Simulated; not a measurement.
CaH2S2 sheet (P3m1):

```
CELL_PARAMETERS angstrom
4.49856 0.00000 0.00000
2.24928 3.89587 0.00000
0.00000 0.00000 30.66582
ATOMIC_POSITIONS crystal
Ca 0.66667 0.66667 0.33241
S 0.00000 0.00000 0.28765
S 0.33333 0.33333 0.37193
H 0.00000 0.00000 0.24363
H 0.33333 0.33333 0.32739
```

Question: How large are the leading components of χ(2) far below the gap, by density functional theory with PBE, without spin-orbit coupling?

Answer: By program:

```csv
component,"unnamed code, PBE, with local fields (nm·pm/V)"
xxy,2.0
xxz,0.1
yyy,2.0
yyz,0.1
zzz,0.1
```

Sizes are given without sign. The space group P3m1 has no centre of inversion. A semilocal gap that is too small makes χ(2) too large.

Note: cells built here by substitution need not match a known phase.

Measured cost of the runs behind these results (PBE, CaH2S2, 5 atoms, k-mesh 7×7×1, cutoff 420 eV), all on 4 threads of AMD EPYC 7R43 (Zen 3), shared host:

| run | wall time |
| --- | --- |
| cell relaxation | 22 s |
| SCF and bands | 14 s |
| dielectric response | 4.6 min |

[Logs are printed without paths, hosts, clocks, repeated set-up lines and the standing remarks that a program may print on its own settings, such as how far it seeks lower states.]
